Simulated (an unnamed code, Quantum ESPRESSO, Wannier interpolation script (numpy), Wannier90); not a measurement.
# CaCd: intrinsic spin Hall effect, part 2 of 3

Aim: the intrinsic spin Hall conductivity of CaCd and its change with filling.

Quantum ESPRESSO and Wannier90; PBE, plane waves, spinors with spin–orbit coupling; Wannier interpolation.

So far. Step 2 (SCF on spinors): The run, held to time reversal, converged; its Fermi energy lies at 9.58 eV on this program's zero.

### Step 7. Check of the interpolation

Level of this step: PBE plane-wave DFT on spinors with spin-orbit coupling, PseudoDojo norm-conserving fully relativistic potentials; Wannier interpolation (Wannier90).

Before any sum the model is held against the path.

Contents of w.win:

```
(the same file with)
geninterp = true
```

Launch:

```
> OMP_NUM_THREADS=1 postw90.x w > geninterp.out
```

What it wrote:

```text
[excerpt: banners, tables of k-points and intermediate centres left out]
                                    SYSTEM
                                    ------
                              Lattice Vectors (Ang)
                    a_1     3.809260   0.000000   0.000000
                    a_2     0.000000   3.809260   0.000000
                    a_3     0.000000   0.000000   3.809260
                   Unit Cell Volume:      55.27414  (Ang^3)
                        Reciprocal-Space Vectors (Ang^-1)
                    b_1     1.649450   0.000000   0.000000
                    b_2     0.000000   1.649450   0.000000
                    b_3     0.000000   0.000000   1.649450
 *----------------------------------------------------------------------------*
 |   Site       Fractional Coordinate          Cartesian Coordinate (Ang)     |
 +----------------------------------------------------------------------------+
 | ca   1   0.00000   0.00000   0.00000   |    0.00000   0.00000   0.00000    |
 | cd   1   0.50000   0.50000   0.50000   |    1.90463   1.90463   1.90463    |
 *----------------------------------------------------------------------------*
 *-------------------------------- POSTW90 -----------------------------------*
 |  Number of Wannier Functions               :                36             |
 |  Number of electrons per state             :                 1             |
 |  Scissor shift applied to conduction bands :             0.000             |
 |  Number of valence bands                   :       not defined             |
 |  Fermi energy (eV)                         :             0.000             |
 |  Output verbosity (1=low, 5=high)          :                 1             |
 |  Timing Level (1=low, 5=high)              :                 1             |
[... cut ...]
 |  Global interpolation k-points defined     :                 F             |
 *----------------------------------------------------------------------------*
 *----------------------------------------------------------------------------*
 *------------------------Generic Band Interpolation--------------------------*
 |  Compute Properties at given k-points      :                 T             |
 |  Calculate band gradients                  :                 F             |
 |  Write data into a single file             :                 T             |
 *----------------------------------------------------------------------------*
 *---------------------------------- K-MESH ----------------------------------*
 +----------------------------------------------------------------------------+
 |                    Distance to Nearest-Neighbour Shells                    |
 |                    ------------------------------------                    |
 |          Shell             Distance (Ang^-1)          Multiplicity         |
 |          -----             -----------------          ------------         |
 +----------------------------------------------------------------------------+
 | The b-vectors are chosen automatically                                     |
 | The following shells are used:                       1                     |
 +----------------------------------------------------------------------------+
 |                        Shell   # Nearest-Neighbours                        |
 |                        -----   --------------------                        |
 |                          1               6                                 |
 +----------------------------------------------------------------------------+
 | Completeness relation is fully satisfied [Eq. (B1), PRB 56, 12847 (1997)]  |
 +----------------------------------------------------------------------------+
 |                  b_k Vectors (Ang^-1) and Weights (Ang^2)                  |
 |                  ----------------------------------------                  |
 |            No.         b_k(x)      b_k(y)      b_k(z)        w_b           |
 |            ---        --------------------------------     --------        |
 +----------------------------------------------------------------------------+
 |                           b_k Directions (Ang^-1)                          |
 |                           -----------------------                          |
 |            No.           x           y           z                         |
 |            ---        --------------------------------                     |
 +----------------------------------------------------------------------------+
 Reading restart information from file w.chk :
 written on   at 22:46:01 ... done
 *---------------------------------------------------------------------------*
 |                      Generic Band Interpolation routines                  |
 *---------------------------------------------------------------------------*
 |                                All done.                                  |
 *---------------------------------------------------------------------------*
 *===========================================================================*
 *===========================================================================*
 All done: postw90 exiting
```

Hardware: 1 MPI rank of Arm Neoverse V2, shared host.

Wannier model against the run's bands. The electronic bands at the labelled points (eV, zero at the Fermi level; # counts the bands kept):

```
  point     #1     #2     #3     #4     #5     #6    #7    #8
      Γ  -6.23  -6.23   1.53   1.53   1.53   1.53  4.28  4.28
halfway  -5.50  -5.50  -0.07  -0.07   1.66   1.66  2.81  2.81
      X  -3.88  -3.88  -2.65  -2.65   1.79   1.79  2.29  2.29
halfway  -3.50  -3.50  -1.83  -1.83   1.10   1.10  1.97  1.97
      M  -2.80  -2.80  -0.47  -0.47  -0.34  -0.34  1.22  1.22
halfway  -4.84  -4.84   0.28   0.28   0.45   0.45  2.33  2.33
      Γ  -6.23  -6.23   1.53   1.53   1.53   1.53  4.28  4.28
halfway  -4.25  -4.25   0.52   0.52   0.63   0.63  1.46  1.46
      R  -0.69  -0.69  -0.49  -0.49  -0.49  -0.49  0.05  0.05
halfway  -3.07  -3.07  -1.25  -1.25   0.70   0.70  2.53  2.53
      X  -3.88  -3.88  -2.65  -2.65   1.79   1.79  2.29  2.29
```

The same for DFT:

```
point     #1     #2     #3     #4     #5     #6    #7    #8
    Γ  -6.23  -6.23   1.53   1.53   1.53   1.53  4.07  4.07
    X  -3.88  -3.88  -2.65  -2.65   1.79   1.79  2.29  2.29
    M  -2.80  -2.80  -0.47  -0.47  -0.34  -0.34  1.22  1.22
    Γ  -6.23  -6.23   1.53   1.53   1.53   1.53  4.07  4.07
    R  -0.69  -0.69  -0.49  -0.49  -0.49  -0.49  0.05  0.05
    X  -3.88  -3.88  -2.65  -2.65   1.79   1.79  2.29  2.29
```

This step gave:

| Item | Value |
| --- | --- |
| miss along the path near the Fermi energy, r.m.s. | 0.0157 eV |
| miss along the path near the Fermi energy, largest | 0.057 eV |

### Step 8. Berry-phase sums

Now the model is summed over the zone. Several meshes show the convergence; the finer ones use the symmetry of the state to skip equivalent points.

A script takes Wannier90's subspace and gauge as they are, with no iterations of its own, and reads the exact spin matrices. Pairs of states closer than 0.02 eV are damped in the spin and orbital sums (the key broadening serves the optics alone). Meshes are rounded to multiples of the Wannier mesh, and the results are averaged over the point group, which imposes its zeros and equalities. 

Contents of berry.in:

```
seed = w
model = wannier90
reduce_mesh = true
fermi_energy = 9.58128
temperature = 100
threads = 2
electrons = 14
meshes = 24 24 24  56 56 56  84 84 84
outer_window = 0.43 37.52
frozen_window = 0.43 12.58
broadening = 0.05
```

Launch:

```
> python berry.py berry.in
```

What it wrote:

```text
Wannier interpolation of Berry-phase quantities

 bands 74, functions 36, k-points 64 (4 4 4), neighbours 6
 states in the outer window: 64 to 72; frozen: 16 to 22
 subspace: Omega_I = 35.1294 A^2 [...]; least singular value of the projections 1.41e-01; [...]; share on the trial orbitals 0.9689
 total spread 44.0809 A^2
   n      centre (A)                     spread (A^2)
   1   -0.9610   -0.0004    0.0002     1.5266
   2    0.9607   -0.0010   -0.0002     1.5255
   3   -0.0002   -0.0002   -0.9609     1.5269
   4    0.0002    0.0000    0.9611     1.5268
   5    0.9611    0.0004   -0.0003     1.5262
   6   -0.9612    0.0007   -0.0001     1.5273
[...]
sums are averaged over 96 operations of the point group (48 with time reversal)
 Fermi level of the model for 14 electrons at 100 K: 9.5567 eV (-25 meV from the typed one)
 model ready after 6 s

 anomalous Hall conductivity at the Fermi level (S/cm)
   mesh            T = 0: yz          zx          xy    |  T: yz          zx          xy       seconds   points summed
   24   24   24          0.0         0.0         0.0  |         0.0         0.0         0.0      17.2     13824
   56   56   56          0.0         0.0         0.0  |         0.0         0.0         0.0       9.6      7680
   84   84   84          0.0         0.0         0.0  |         0.0         0.0         0.0      23.2     18304
 mesh 24 24 24: spin Hall z:xy x:yz y:zx     110.6     110.6     110.6; orbital     967.6     967.6     967.6; Nernst   0.000   0.000   0.000
 mesh 56 56 56: spin Hall z:xy x:yz y:zx     118.4     118.4     118.4; orbital     977.5     977.5     977.5; Nernst   0.000   0.000   0.000
 mesh 84 84 84: spin Hall z:xy x:yz y:zx     111.1     111.1     111.1; orbital     963.8     963.8     963.8; Nernst   0.000   0.000   0.000
 largest part removed by the averaging on the shifted mesh 24 24 24 (noise of model and mesh): ahc 1, shc 14, ohc 118

 at the Fermi level, T = 100 K: states below 14.002, density of states 1.325 /eV a cell
[...]
plasma energies xx yy zz (eV):    6.002    6.002    6.002
[...]
spin Hall conductivity ((hbar/e) S/cm); rows current, columns field
   x         0.0        0.0        0.0
             0.0        0.0      111.1
             0.0     -111.1        0.0
   y         0.0        0.0     -111.1
             0.0        0.0        0.0
           111.1        0.0        0.0
   z         0.0      111.1        0.0
          -111.1        0.0        0.0
             0.0        0.0        0.0
 orbital (atom-centred) Hall conductivity ((hbar/e) S/cm); rows current, columns field
   x         0.0        0.0        0.0
             0.0        0.0      963.8
             0.0     -963.8        0.0
   y         0.0        0.0     -963.8
             0.0        0.0        0.0
           963.8        0.0        0.0
   z         0.0      963.8        0.0
          -963.8        0.0        0.0
             0.0        0.0        0.0
[...]
done after 57 s
```

Wall time 57 s (2 threads); peak memory 0.35 GiB; 1.8 min of CPU time.

Counting electrons on the dense mesh moves the Fermi energy by -25 meV from the typed one; the mesh and smearing of the self-consistent run and the miss of the model all enter. All sums of the script use the moved value.

The model follows the run's bands within 1.5 eV of the Fermi energy to 16 meV r.m.s. and 57 meV at worst, inside the 50 and 400 meV that were set as limits.

On the meshes from coarse to fine the spin Hall component z:xy at 100 K reads 111, 118 and 111 (hbar/e) S/cm. The last step changes it by about 7 %.

T = 100 K, mesh [84, 84, 84]. Table of spin Hall conductivity, z:xy = x:yz = y:zx by shift of the Fermi energy, zero at the neutral filling:

shift of the Fermi energy (eV), spin Hall conductivity, z:xy = x:yz = y:zx ((hbar/e) S/cm) and a bar from the least value:
```
    -1.50         10 ###################
    -1.35         13 ####################
    -1.20         16 ####################
    -1.05         18 ####################
    -0.95         22 ####################
    -0.80         29 #####################
    -0.65         39 ######################
    -0.50         -5 ##################
    -0.35       -230 
    -0.20         64 ########################
    -0.05        102 ###########################
     0.00        111 ############################
     0.05        113 ############################
     0.20        127 #############################
     0.35        138 ##############################
     0.50        140 ##############################
     0.65        121 ############################
     0.80         44 ######################
     0.95        -16 #################
     1.05        -38 ################
     1.20        -54 ##############
     1.35        -52 ##############
     1.50        -31 ################
```

The orbital current is built from atom-centred L of all projected shells; its size, and at times its sign, hang on that choice and on the model.

T = 100 K, mesh [84, 84, 84]. Table of orbital Hall conductivity, z:xy = x:yz = y:zx by shift of the Fermi energy, zero at the neutral filling:

```
shift of the Fermi energy (eV)  orbital Hall conductivity, z:xy = x:yz = y:zx ((hbar/e) S/cm)
                         -1.50                                                            322
                         -1.40                                                            331
                         -1.35                                                            336
                         -1.25                                                            346
                         -1.20                                                            353
                         -1.10                                                            366
                         -1.00                                                            383
                         -0.95                                                            393
                         -0.85                                                            420
                         -0.75                                                            460
                         -0.70                                                            490
                         -0.60                                                            618
                         -0.55                                                            761
                         -0.45                                                           1134
                         -0.35                                                           1296
                         -0.30                                                           1280
                         -0.20                                                           1131
                         -0.10                                                           1038
                         -0.05                                                            997
                          0.00                                                            964
                          0.05                                                            934
                          0.10                                                            905
                          0.20                                                            850
                          0.30                                                            778
                          0.35                                                            752
                          0.45                                                            668
                          0.55                                                            552
                          0.60                                                            488
                          0.70                                                            376
                          0.75                                                            357
                          0.85                                                            387
                          0.95                                                            445
                          1.00                                                            471
                          1.10                                                            546
                          1.20                                                            628
                          1.25                                                            668
                          1.35                                                            763
                          1.40                                                            812
                          1.50                                                            928
```

Lorentzian half width 0.05 eV; sound only where both levels lie in the frozen window. The interband conductivity, Re xx = Re yy = Re zz by photon energy:

```
photon energy (eV)  interband conductivity, Re xx = Re yy = Re zz (S/cm)
             0.000                                                   753
             0.200                                                  2653
             0.400                                                  3492
             0.600                                                  1750
             0.800                                                  1277
             1.000                                                   982
             1.200                                                   886
             1.400                                                   928
             1.600                                                  1400
             1.800                                                  2508
             2.000                                                  3106
             2.200                                                  3103
             2.400                                                  2801
             2.600                                                  2582
             2.800                                                  2156
             3.000                                                  2110
             3.200                                                  1991
             3.400                                                  2096
             3.600                                                  2263
             3.800                                                  2601
             4.000                                                  2687
             4.200                                                  2889
             4.400                                                  2315
             4.600                                                  1944
             4.800                                                  1646
             5.000                                                  1597
             5.200                                                  1809
             5.400                                                  1969
             5.600                                                  1870
             5.800                                                  1907
             6.000                                                  1757
```

(Part 2 of 3 ends here.)

[Logs and program files are shortened in this print: banners, set-up blocks, solver, clock and traceback lines can be left out without a mark of their own.]

[Logs are printed without paths, hosts, clocks, repeated set-up lines and the standing remarks that a program may print on its own settings, such as how far it seeks lower states.]

[Hosts, paths, dates, database ids (printed as entryN), source tags and the programs' standing remarks are cut or masked in the printed files.]

[Where a cell is said to come from a database of computed structures, the database is the Materials Project.]

[Lattice constants of own cells that a recipe calls measured were typed without a cited source.]

[This study's Quantum ESPRESSO runs used version 7.5.]
